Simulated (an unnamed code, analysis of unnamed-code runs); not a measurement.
## Charge state −1 of V_B in BN (F-43m)

Aim: the structure, spin and electronic states of V_B in BN (F-43m) with charge −1. The model is a cell of 64 host atoms with 1 B taken out.

Main program and level: unnamed code; plane-wave PAW DFT, r2SCAN; relaxation and single points of a defect supercell at fixed charge in a uniform background.

## Step 1: Set-up

The cell holds 63 atoms: 31 B and 32 N. Cell: a = 7.219 Å, b = 7.219 Å, c = 7.219 Å, α = 90.0°, β = 90.0°, γ = 90.0°. It derives from BN (space group F-43m). Nearest the centre at fractional (0.500, 0.500, 0.500): N8 at 1.56 Å, N31 at 1.56 Å, N53 at 1.56 Å, N46 at 1.56 Å, B27 at 2.55 Å, B28 at 2.55 Å, B19 at 2.55 Å, B12 at 2.55 Å. The cell carries charge −1.

As a file:

```xyz
63
Lattice="7.2195 0.0000 0.0000 0.0000 0.0000 -7.2195 0.0000 7.2195 0.0000" Properties=species:S:1:pos:R:3 pbc="T T T"
B     0.0000    0.0000    0.0000
B     0.0000    1.8049   -1.8049
B     1.8049    1.8049    0.0000
B     1.8049    0.0000   -1.8049
N     0.9024    2.7073   -0.9024
N     0.9024    0.9024   -2.7073
N     2.7073    0.9024   -0.9024
N     2.7073    2.7073   -2.7073
B     0.0000    3.6097    0.0000
B     0.0000    5.4146   -1.8049
B     1.8049    5.4146    0.0000
B     1.8049    3.6097   -1.8049
N     0.9024    6.3170   -0.9024
N     0.9024    4.5122   -2.7073
N     2.7073    4.5122   -0.9024
N     2.7073    6.3170   -2.7073
B     0.0000    0.0000   -3.6097
B     0.0000    1.8049   -5.4146
B     1.8049    1.8049   -3.6097
B     1.8049    0.0000   -5.4146
N     0.9024    2.7073   -4.5122
N     0.9024    0.9024   -6.3170
N     2.7073    0.9024   -4.5122
N     2.7073    2.7073   -6.3170
B     0.0000    3.6097   -3.6097
B     0.0000    5.4146   -5.4146
B     1.8049    5.4146   -3.6097
B     1.8049    3.6097   -5.4146
N     0.9024    6.3170   -4.5122
N     0.9024    4.5122   -6.3170
N     2.7073    4.5122   -4.5122
N     2.7073    6.3170   -6.3170
B     3.6097    0.0000    0.0000
B     3.6097    1.8049   -1.8049
B     5.4146    1.8049    0.0000
B     5.4146    0.0000   -1.8049
N     4.5122    2.7073   -0.9024
N     4.5122    0.9024   -2.7073
N     6.3170    0.9024   -0.9024
N     6.3170    2.7073   -2.7073
B     3.6097    3.6097    0.0000
B     3.6097    5.4146   -1.8049
B     5.4146    5.4146    0.0000
B     5.4146    3.6097   -1.8049
N     4.5122    6.3170   -0.9024
N     4.5122    4.5122   -2.7073
N     6.3170    4.5122   -0.9024
N     6.3170    6.3170   -2.7073
B     3.6097    0.0000   -3.6097
B     3.6097    1.8049   -5.4146
B     5.4146    1.8049   -3.6097
B     5.4146    0.0000   -5.4146
N     4.5122    2.7073   -4.5122
N     4.5122    0.9024   -6.3170
N     6.3170    0.9024   -4.5122
N     6.3170    2.7073   -6.3170
B     3.6097    5.4146   -5.4146
B     5.4146    5.4146   -3.6097
B     5.4146    3.6097   -5.4146
N     4.5122    6.3170   -4.5122
N     4.5122    4.5122   -6.3170
N     6.3170    4.5122   -4.5122
N     6.3170    6.3170   -6.3170
```

Screening for the image-charge correction: ε∞ = 4.61, ε0 = 6.79, computed on the host (DFPT, PBEsol, on the LDA cell), and a cell off the functional's own equilibrium shifts the ionic part.

The cell's shortest repeat is 7.2 Å.

The run is spin-polarised, with the moment locked to 2 μB.

## Step 2: Geometry, r2SCAN

Random displacements of about 0.05 Å break the site symmetry at the start, so that the relaxation can reach a distorted minimum if there is one. Forces are taken at the zone centre alone. The cell holds 1 electron more than the neutral one, with a uniform background that keeps it neutral on the whole. The moment is locked at 2 μB to get this spin state; other moments, where tried, are runs of their own.

qm1_M2.relax_smeared/input.yaml reads:

```yaml
crystal:
  lattice:
    - [7.21946078, 0.0, 0.0]
    - [0.0, 0.0, -7.21946078]
    - [0.0, 7.21946078, 0.0]
  atoms:
    - { symbol: B, position: [0.0, 0.0, 0.0] }
    - { symbol: B, position: [0.0, 0.25, 0.25] }
    - { symbol: B, position: [0.25, 0.0, 0.25] }
    - { symbol: B, position: [0.25, 0.25, 0.0] }
    - { symbol: "N", position: [0.125, 0.125, 0.375] }
    - { symbol: "N", position: [0.125, 0.375, 0.125] }
    - { symbol: "N", position: [0.375, 0.125, 0.125] }
    - { symbol: "N", position: [0.375, 0.375, 0.375] }
    - { symbol: B, position: [0.0, 0.0, 0.5] }
    - { symbol: B, position: [0.0, 0.25, 0.75] }
    - { symbol: B, position: [0.25, 0.0, 0.75] }
    - { symbol: B, position: [0.25, 0.25, 0.5] }
    - { symbol: "N", position: [0.125, 0.125, 0.875] }
    - { symbol: "N", position: [0.125, 0.375, 0.625] }
    - { symbol: "N", position: [0.375, 0.125, 0.625] }
    - { symbol: "N", position: [0.375, 0.375, 0.875] }
    - { symbol: B, position: [0.0, 0.5, 0.0] }
    - { symbol: B, position: [0.0, 0.75, 0.25] }
    - { symbol: B, position: [0.25, 0.5, 0.25] }
    - { symbol: B, position: [0.25, 0.75, 0.0] }
    - { symbol: "N", position: [0.125, 0.625, 0.375] }
    - { symbol: "N", position: [0.125, 0.875, 0.125] }
    - { symbol: "N", position: [0.375, 0.625, 0.125] }
    - { symbol: "N", position: [0.375, 0.875, 0.375] }
    - { symbol: B, position: [0.0, 0.5, 0.5] }
    - { symbol: B, position: [0.0, 0.75, 0.75] }
    - { symbol: B, position: [0.25, 0.5, 0.75] }
    - { symbol: B, position: [0.25, 0.75, 0.5] }
    - { symbol: "N", position: [0.125, 0.625, 0.875] }
    - { symbol: "N", position: [0.125, 0.875, 0.625] }
    - { symbol: "N", position: [0.375, 0.625, 0.625] }
    - { symbol: "N", position: [0.375, 0.875, 0.875] }
    - { symbol: B, position: [0.5, 0.0, 0.0] }
    - { symbol: B, position: [0.5, 0.25, 0.25] }
    - { symbol: B, position: [0.75, 0.0, 0.25] }
    - { symbol: B, position: [0.75, 0.25, 0.0] }
    - { symbol: "N", position: [0.625, 0.125, 0.375] }
    - { symbol: "N", position: [0.625, 0.375, 0.125] }
    - { symbol: "N", position: [0.875, 0.125, 0.125] }
    - { symbol: "N", position: [0.875, 0.375, 0.375] }
    - { symbol: B, position: [0.5, 0.0, 0.5] }
    - { symbol: B, position: [0.5, 0.25, 0.75] }
    - { symbol: B, position: [0.75, 0.0, 0.75] }
    - { symbol: B, position: [0.75, 0.25, 0.5] }
    - { symbol: "N", position: [0.625, 0.125, 0.875] }
    - { symbol: "N", position: [0.625, 0.375, 0.625] }
    - { symbol: "N", position: [0.875, 0.125, 0.625] }
    - { symbol: "N", position: [0.875, 0.375, 0.875] }
    - { symbol: B, position: [0.5, 0.5, 0.0] }
    - { symbol: B, position: [0.5, 0.75, 0.25] }
    - { symbol: B, position: [0.75, 0.5, 0.25] }
    - { symbol: B, position: [0.75, 0.75, 0.0] }
    - { symbol: "N", position: [0.625, 0.625, 0.375] }
    - { symbol: "N", position: [0.625, 0.875, 0.125] }
    - { symbol: "N", position: [0.875, 0.625, 0.125] }
    - { symbol: "N", position: [0.875, 0.875, 0.375] }
    - { symbol: B, position: [0.5, 0.75, 0.75] }
    - { symbol: B, position: [0.75, 0.5, 0.75] }
    - { symbol: B, position: [0.75, 0.75, 0.5] }
    - { symbol: "N", position: [0.625, 0.625, 0.875] }
    - { symbol: "N", position: [0.625, 0.875, 0.625] }
    - { symbol: "N", position: [0.875, 0.625, 0.625] }
    - { symbol: "N", position: [0.875, 0.875, 0.875] }
  host:
    repeats: [2, 2, 2]
    atoms:
      - { symbol: B, position: [0.0, 0.0, 0.0] }
      - { symbol: B, position: [0.0, 0.5, 0.5] }
      # ... 6 more atoms of the perfect host
total_charge: -1
basis:
  ecutwfc: 500
  xc_grid: 2
hamiltonian:
  xc: r2scan
kpoints:
  mp_grid: { grid: [1, 1, 1] }
magnetization:
  spin_polarized: true
  initial_magnetization: 2
  spin_locking: { lock_magnetization: hard }
scf:
  occupations: { method: fermi_dirac, width: 0.01 }
  max_iter: 60
output:
  forces: true
  charged_corrections:
    epsilon: 4.61
    static_epsilon: 6.79
    defect_position: [0.5, 0.5, 0.5]
relax:
  f_tol: 0.01
  max_steps: 80
  random_displacement: { amplitude: 0.05, seed: 8362 }
checkpoint:
  write: "../qm1_M2.relax_smeared.run"
  compress: false
  write_wavefunctions: true
  write_every: 100000
```

Run with:

```
$ dft run input.yaml --threads 4 --pin off --max-ram 8478MiB --backend cpu --events-out ev --progress --plain --runs-dir out
```

Numbers of over 12 decimals in the logs are rounded to 6 here.

Log:

```text
[... repeated set-up lines and file paths are left out, and long positions are rounded to six places ...]
Warning: This run holds its total moment fixed (magnetization.spin_locking.lock_magnetization: hard) and mixes its density by anderson or broyden (scf.mixing.algorithm, typed or taken by auto). [...]
Engine: dft, aarch64-unknown-linux-gnu
Pseudopotentials: kind: paw
Pseudopotential: B, paw, valence charge 3, recommended cutoff 500 eV (meta_gga), B.paw
Pseudopotential: N, paw, valence charge 5, recommended cutoff 500 eV (meta_gga), N.paw
Functional definition: r2SCAN
  parameter k0 = 0.174
  parameter k1 = 0.065
  parameter a1 = 4.9479
  exchange = r2scan_x(k0 = k0, k1 = k1, a1 = a1)
  correlation = r2scan_c
Crystal: 63 atoms, lattice volume = 376.283 Å³
Basis set: ecut = 500 eV, 9627 PW (Γ), exchange–correlation on 108×108×108 points (8 copies of the dense FFT grid, shifted against one another)
Bands: 191, of which v1, the nominal top of the filled ones, is band 127 counted from 1 (126 counted from 0)
Symmetry: 1 space group operations
k-points: 1
Non-local potential: B, projectors of the file, l = 0: 2, l = 1: 2, l = 2: 1
Non-local potential: N, projectors of the file, l = 0: 2, l = 1: 2, l = 2: 1
PAW form: soft (Blöchl's): semilocal exchange-correlation on the pseudo side does not see the compensation charge
PAW frozen core: B, regenerated for the run's functional (the file was generated under x = pbe(κ = 0.804, μ = 0.219515), c = pbe(β = 0.066725))
PAW frozen core: N, regenerated for the run's functional (the file was generated under x = pbe(κ = 0.804, μ = 0.219515), c = pbe(β = 0.066725))
PAW one-centre angular grid: B, 302 points (default); XC on 160 Gauss nodes
PAW one-centre angular grid: N, 302 points (default); XC on 160 Gauss nodes
Initial density: superposition of atomic densities (chi_scale 0.1, normalization cell, long waves kept (reshape's long-wave potential 0.15 eV rms))
Starting moments: Σ|m| = 2 μB on 63 of 63 sites
Initial wavefunctions: pseudopotential atomic-orbital guess
Functional: x = r2scan, c = r2scan; τ floored in thin density (d = 2e-4 eV/Å³)
SCF iter   1: F=—  HF=-17232.513603 eV  |F-HF|=—  |Δ(HF+E_count)|=         —  Δρ=7.33e-2 (↑7.33e-2 ↓7.30e-2)  dr2=6.22e1  dr2_τ=4.10e0  dr2_m=8.22e-1  M=2.000 μB ∫|m|=2.003 μB  β_m=1.20  ethr=3.10e-3  ⟨swp⟩=6.0  Hψ=1542  notcnv=0  defer=68
preconditioner: auto → Resta (q_TF=auto, 2.555 Å⁻¹)  ε∞=3.6  [insulator: Δε(μ)=0.043 eV  Ē_g=19.082 eV  σ=0.010 eV  W_gap=0.79  n_scr=92 (ndim 8)  ℏωp=30.5 eV  f_vac=0.000  D(μ)=18.49/eV (n_scr^D=170)  ε∞_Penn≈3.6]
spin=Collinear: Resta preconditioning applied to the charge; magnetization (m = ρ↑ − ρ↓) channel mixes plain (no charge-response kernel on spin).
SCF iter   2: F=—  HF=-17226.244464 eV  |F-HF|=—  |Δ(HF+E_count)|=    6.27e0  Δρ=4.67e-2 (↑4.64e-2 ↓4.67e-2)  dr2=2.47e1  dr2_τ=2.29e-1  dr2_m=2.71e-2  M=2.000 μB ∫|m|=2.220 μB  β_m=1.20  ethr=3.10e-3  ⟨swp⟩=2.5  Hψ=707  notcnv=0  defer=114  κ⁻¹=1.0e0(r=1)
SCF iter   3: F=—  HF=-17225.111507 eV  |F-HF|=—  |Δ(HF+E_count)|=    1.13e0  Δρ=2.52e-2 (↑2.37e-2 ↓2.52e-2)  dr2=5.54e0  dr2_τ=6.25e-2  dr2_m=9.22e-2  M=2.000 μB ∫|m|=2.345 μB  β_m=1.20  ethr=3.10e-3  ⟨swp⟩=2.5  Hψ=664  notcnv=0  defer=114  κ⁻¹=1.4e-1(r=2)
SCF iter   4: F=—  HF=-17225.540506 eV  |F-HF|=—  |Δ(HF+E_count)|=   4.29e-1  Δρ=1.86e-2 (↑1.44e-2 ↓1.86e-2)  dr2=2.93e0  dr2_τ=2.60e-2  dr2_m=8.22e-2  M=2.000 μB ∫|m|=2.350 μB  β_m=1.20  ethr=2.18e-3  ⟨swp⟩=2.0  Hψ=387  notcnv=0  defer=114  κ⁻¹=2.2e-2(r=3)
SCF iter   5: F=—  HF=-17225.515348 eV  |F-HF|=—  |Δ(HF+E_count)|=   2.52e-2  Δρ=1.83e-2 (↑9.89e-3 ↓1.83e-2)  dr2=2.34e0  dr2_τ=3.42e-2  dr2_m=2.05e-1  M=2.000 μB ∫|m|=2.358 μB  β_m=1.20  ethr=1.15e-3  ⟨swp⟩=2.5  Hψ=572  notcnv=0  defer=114  κ⁻¹=1.3e-2(r=4)
SCF iter   6: F=—  HF=-17225.582882 eV  |F-HF|=—  |Δ(HF+E_count)|=   6.75e-2  Δρ=1.60e-2 (↑9.05e-3 ↓1.60e-2)  dr2=2.05e0  dr2_τ=1.82e-2  dr2_m=1.07e-1  M=2.000 μB ∫|m|=2.338 μB  β_m=1.20  ethr=9.22e-4  ⟨swp⟩=2.0  Hψ=378  notcnv=0  defer=114  κ⁻¹=2.6e-3(r=5)
SCF iter   7: F=—  HF=-17225.431714 eV  |F-HF|=—  |Δ(HF+E_count)|=   1.51e-1  Δρ=1.04e-2 (↑6.82e-3 ↓1.04e-2)  dr2=5.79e-1  dr2_τ=1.87e-2  dr2_m=8.96e-2  M=2.000 μB ∫|m|=2.319 μB  β_m=1.20  ethr=8.06e-4  ⟨swp⟩=2.5  Hψ=680  notcnv=0  defer=108  κ⁻¹=1.6e-3(r=6)
SCF iter   8: F=—  HF=-17225.573560 eV  |F-HF|=—  |Δ(HF+E_count)|=   1.42e-1  Δρ=2.03e-2 (↑2.94e-3 ↓2.03e-2)  dr2=2.07e0  dr2_τ=4.66e-2  dr2_m=3.67e-1  M=2.000 μB ∫|m|=2.343 μB  β_m=1.20  ethr=2.28e-4  ⟨swp⟩=2.5  Hψ=504  notcnv=0  defer=108  κ⁻¹=1.0e-3(r=7)
SCF iter   9: F=—  HF=-17225.576539 eV  |F-HF|=—  |Δ(HF+E_count)|=   2.98e-3  Δρ=1.76e-2 (↑2.35e-3 ↓1.76e-2)  dr2=1.61e0  dr2_τ=3.52e-2  dr2_m=2.65e-1  M=2.000 μB ∫|m|=2.337 μB  β_m=1.20  ethr=2.28e-4  ⟨swp⟩=2.5  Hψ=500  notcnv=0  defer=108  κ⁻¹=8.3e-4(r=8)
SCF iter  10: F=—  HF=-17225.577430 eV  |F-HF|=—  |Δ(HF+E_count)|=   8.91e-4  Δρ=1.77e-2 (↑2.35e-3 ↓1.77e-2)  dr2=1.63e0  dr2_τ=3.57e-2  dr2_m=2.67e-1  M=2.000 μB ∫|m|=2.337 μB  β_m=1.20  ethr=2.28e-4  ⟨swp⟩=1.0  Hψ=440  notcnv=0  defer=108  κ⁻¹=5.2e-7(r=8)
[...]
relax step  15: F+E_penalty+E_count = -17229.55949972 eV  Δ(F+E_penalty+E_count) = -2.580e-5 eV  max|allowed force component| = 4.278e-3 eV/Å  Δτ_max = 0.0005 Å  (10 SCF iters, accepted)
NSCF: frozen V_eff on 1 k-points
the band table was solved once a step of the walk had ended and its energy, with any forces and stress, was formed, with the checks that follow a solve (2020 applications of the Hamiltonian). They found nothing against the state; [...]
iter 1 solved again at ethr=1.18e-11 eV; its pass at ethr=3.10e-3 eV (dr2=3.01e-8 eV) is discarded
SCF iter   1: F=—  HF=-17229.559500 eV  |F-HF|=—  |Δ(HF+E_count)|=         —  Δρ=1.98e-6 (↑1.98e-6 ↓1.94e-6)  dr2=3.00e-8  dr2_τ=3.54e-10  dr2_m=2.84e-10  M=2.000 μB ∫|m|=2.363 μB  β_m=1.20  ethr=1.18e-11  ⟨swp⟩=1.0  Hψ=1062  notcnv=0
SCF iter   2: F=-17229.559500 eV  HF=-17229.559500 eV  |F-HF|=1.49e-9  |Δ(HF+E_count)|=   2.44e-9  Δρ=1.43e-6 (↑1.43e-6 ↓1.41e-6)  dr2=1.51e-8  dr2_τ=1.67e-10  dr2_m=5.51e-11  M=2.000 μB ∫|m|=2.363 μB  ethr=1.18e-11  ⟨swp⟩=3.0  Hψ=668  notcnv=0
SCF 16 converged in 2 iterations: F = -17229.559500 eV  dr2 = 1.51e-8
NSCF: frozen V_eff on 1 k-points
the band table was solved once a step of the walk had ended and its energy, with any forces and stress, was formed, with the checks that follow a solve (1450 applications of the Hamiltonian). They found nothing against the state; [...]
SCF converged after 2 iterations
Stability not checked: this state was not tested for a lower state beside it, because the mixer in use, unlike msr1, does not test its closes by its own steps (another_mixer; see scf.mixing.algorithm and scf.lower_state_search)
Magnetization: 2.0000 μB (128.0000 up, 126.0000 down)
Absolute magnetization: 2.3644 μB (∫|ρ↑−ρ↓|, with the PAW one-centre terms)
Spin contamination: 0.0118 ħ² per cell (⟨S²⟩ above its minimum at these occupations)
Per-site moments (μB) at R_I (Å): [(-0.000503471, 0.644189), (-0.00166587, 0.643834), (-0.00209106, 0.643024), [... 60 left out ...]
Free energy (F): -17229.559500 eV
Harris-Foulkes:  -17229.559500 eV  (|F-HF|=1.49e-9)
Internal energy: -17229.559419 eV  (E = F + TS)
E sigma→0 (E₀):  -17229.559459 eV
Entropy (-TS):   -0.000081 eV (-0.001 meV/atom)
Fermi energy:    12.299944 (↑ 13.800717, ↓ 12.299944) eV
--- Per-component energies (eV) ---
  E_band       = 653.222338
  E_kinetic    = 5934.716466
  E_local      = -5795.963816  (includes V_loc(G=0)·N_el)
  E_nonlocal   = 1783.391484
  E_hartree    = 1655.283353
  E_xc         = -2932.349107
  E_vxc        = -4061.099383  (∫ρ·V_xc dr)
  E_paw        = -6626.137731  (= ΣΔE_a)
  E_vpaw       = -741.344155  (= ΣTr[D̂ρ^β])
  E_aug_tail   = 0.000575  (compensation charges beyond the density's cutoff)
  E_vtau       = 222.954179  (kinetic-family band-sum trace: ∫τ·v_τ [+ j·A + Jᵃ·Aᵃ] dr)
  E_ewald      = -11246.982872
  E_core_change = -1.517771  (= ΣΔE_core)
  E_smearing   = -0.000081  (= −TS)
  E_closure    = 0.000000  (closes the sum)
  E_deformation_potential = -20.512234  (in the stress; not in F)
  Σ components = -17229.559500   (vs F -17229.559500, Δ=0.00e0)
--- Forces (eV/Å), atoms counted from 1 ---
  atom   1  B     -0.00076458    -0.00046174    -0.00007109
  atom   2  B     -0.00137491     0.00068950    -0.00030085
  [... 5 atoms left out ...]
  atom   8  N     -0.00135119     0.00053041     0.00003949
  [... 3 atoms left out ...]
  atom  12  B     -0.00154651    -0.00121166     0.00078886
  [... 6 atoms left out ...]
  atom  19  B     -0.00053316     0.00031870     0.00014448
  [... 7 atoms left out ...]
  atom  27  B      0.00054633    -0.00064454    -0.00158994
  atom  28  B     -0.00086964     0.00207967    -0.00039258
  [... 2 atoms left out ...]
  atom  31  N     -0.00093577     0.00030340     0.00094564
  [... 12 atoms left out ...]
  atom  44  B      0.00096219    -0.00094047     0.00180361
  [... 1 atom left out ...]
  atom  46  N     -0.00422369     0.00335326     0.00215641
  [... 3 atoms left out ...]
  atom  50  B      0.00021340     0.00129866     0.00025515
  [... 2 atoms left out ...]
  atom  53  N     -0.00301290     0.00021549    -0.00426613
  [... 10 atoms left out ...]
  max |Σ_I F_I| component: 4.88e-3 eV/Å
--- Charged-cell corrections in eV (Makov–Payne, q = -1.000 e, ε = 6.790) ---
  F (periodic)     = -17229.559500  (uncorrected; the corrections below are reported, never added to it)
  E_corr1          = +0.416727  (monopole, q²α_M/2εL)
  F Makov-Payne    = -17229.142772  (F + E_corr1; no measured alignment; for a localised charge, not one spread in a band: unchecked)
  no potential alignment in this run, which stands beside a crystal: run the host's input off dft write-host-input, and read the two finished runs by dft place-levels (neither reads a slab, a wire or a sheet, whose cell leaves a vacuum)
--- Band table (eV) ---
  k-point 0 ↑: bands = ["-10.5736", "-8.6712", "-8.6128", "-8.5872", [... 183 left out ...] "24.2065", "24.2164", "24.3472", "24.4124"]
  k-point 0 ↓: bands = ["-10.5219", "-8.5734", "-8.5571", "-8.5460", [... 183 left out ...] "24.2240", "24.2249", "24.4024", "24.4510"]
--- Relaxed structure (15 steps of the walk, 11 accepted, 0 SCFs on fresh bases) ---
  F+E_penalty+E_count = -17229.55949972 eV   max|allowed force component| = 4.278e-3 eV/Å
  atoms:
    - { symbol: B, position: [0.001001, -2.1624121440168e-5, 0.000420] }
    - { symbol: B, position: [-0.000337, 0.250852, 0.251291] }
    [... 5 atoms left out ...]
    - { symbol: N, position: [0.363588, 0.363070, 0.363500] }
    [... 3 atoms left out ...]
    - { symbol: B, position: [0.252564, 0.251109, 0.501388] }
    [... 6 atoms left out ...]
    - { symbol: B, position: [0.252553, 0.500942, 0.251536] }
    [... 7 atoms left out ...]
    - { symbol: B, position: [0.252546, 0.499012, 0.749307] }
    - { symbol: B, position: [0.252562, 0.748849, 0.499446] }
    [... 2 atoms left out ...]
    - { symbol: N, position: [0.363582, 0.636893, 0.637344] }
    [... 12 atoms left out ...]
    - { symbol: B, position: [0.746791, 0.253632, 0.503640] }
    [... 1 atom left out ...]
    - { symbol: N, position: [0.634220, 0.363598, 0.636813] }
    [... 3 atoms left out ...]
    - { symbol: B, position: [0.504863, 0.748450, 0.251936] }
    [... 2 atoms left out ...]
    - { symbol: N, position: [0.634214, 0.636349, 0.364021] }
    [... 10 atoms left out ...]
```

Wall time 3.5 min (4 threads of Arm Neoverse V1, shared host); peak memory 0.98 GiB; 14 min of CPU time.

Relaxation path:

| step | energy less that of the first step (eV) | largest force component (eV/Å) |
| --- | --- | --- |
| 1 | 0.0000 | 3.5994 |
| 2 | -3.1021 | 1.6982 |
| 3 | -3.4146 | 1.2662 |
| 4 | -3.9861 | 0.3138 |
| 5 | -3.9973 | 0.0762 |
| 6 | -3.9991 | 0.0881 |
| 7 | -3.9698 | 0.5218 |
| 8 | -4.0017 | 0.0879 |
| 9 | -3.9056 | 0.8029 |
| 10 | -3.9860 | 0.3380 |
| 11 | -4.0041 | 0.0570 |
| 12 | -4.0035 | 0.0977 |
| 13 | -4.0050 | 0.0155 |
| 14 | -4.0051 | 0.0110 |
| 15 | -4.0051 | 0.0043 |

Relaxation steps 7, 9, 10, 12 were tried and not accepted.

The atoms that moved most (Å, from the sites as typed, ahead of the random displacement, the mean shift of all atoms taken out):

| atom | dx | dy | dz | length |
| --- | --- | --- | --- | --- |
| N31 | -0.088 | 0.086 | -0.086 | 0.150 |
| N8 | -0.088 | -0.086 | 0.086 | 0.150 |
| N46 | 0.061 | 0.082 | 0.082 | 0.131 |
| N53 | 0.061 | -0.082 | -0.082 | 0.131 |
| B59 | -0.029 | -0.023 | 0.026 | 0.045 |
| B44 | -0.029 | 0.023 | -0.026 | 0.045 |
| B51 | -0.028 | 0.026 | -0.023 | 0.045 |
| B58 | -0.028 | -0.026 | 0.023 | 0.045 |

The largest force component ends at 0.0043 eV/Å, within the tolerance of 0.01 eV/Å. The energy fell by 4.01 eV, counted from the randomly displaced start.

Neighbours of the ideal centre at the end:

| atom | distance (Å) |
| --- | --- |
| N53 | 1.695 |
| N46 | 1.698 |
| N8 | 1.708 |
| N31 | 1.712 |
| B51 | 2.516 |
| B59 | 2.517 |
| B44 | 2.518 |
| B58 | 2.520 |
| B19 | 2.532 |
| B28 | 2.534 |
| B12 | 2.534 |
| B34 | 2.534 |
| B50 | 2.535 |
| B27 | 2.536 |
| B57 | 2.538 |
| B42 | 2.539 |

(Part 1 of 2 ends here.)

[Logs are printed without paths, hosts, clocks, repeated set-up lines and the standing remarks that a program may print on its own settings, such as how far it seeks lower states.]

[Hosts, paths, dates, database ids (printed as entryN), source tags and the programs' standing remarks are cut or masked in the printed files.]

[A defect's name tells the site on which it was built; relaxed atoms can leave that site.]

[For some hosts the program warned that the k-mesh of the response run may be too coarse for force constants and the static dielectric constant; such warnings are not shown here.]
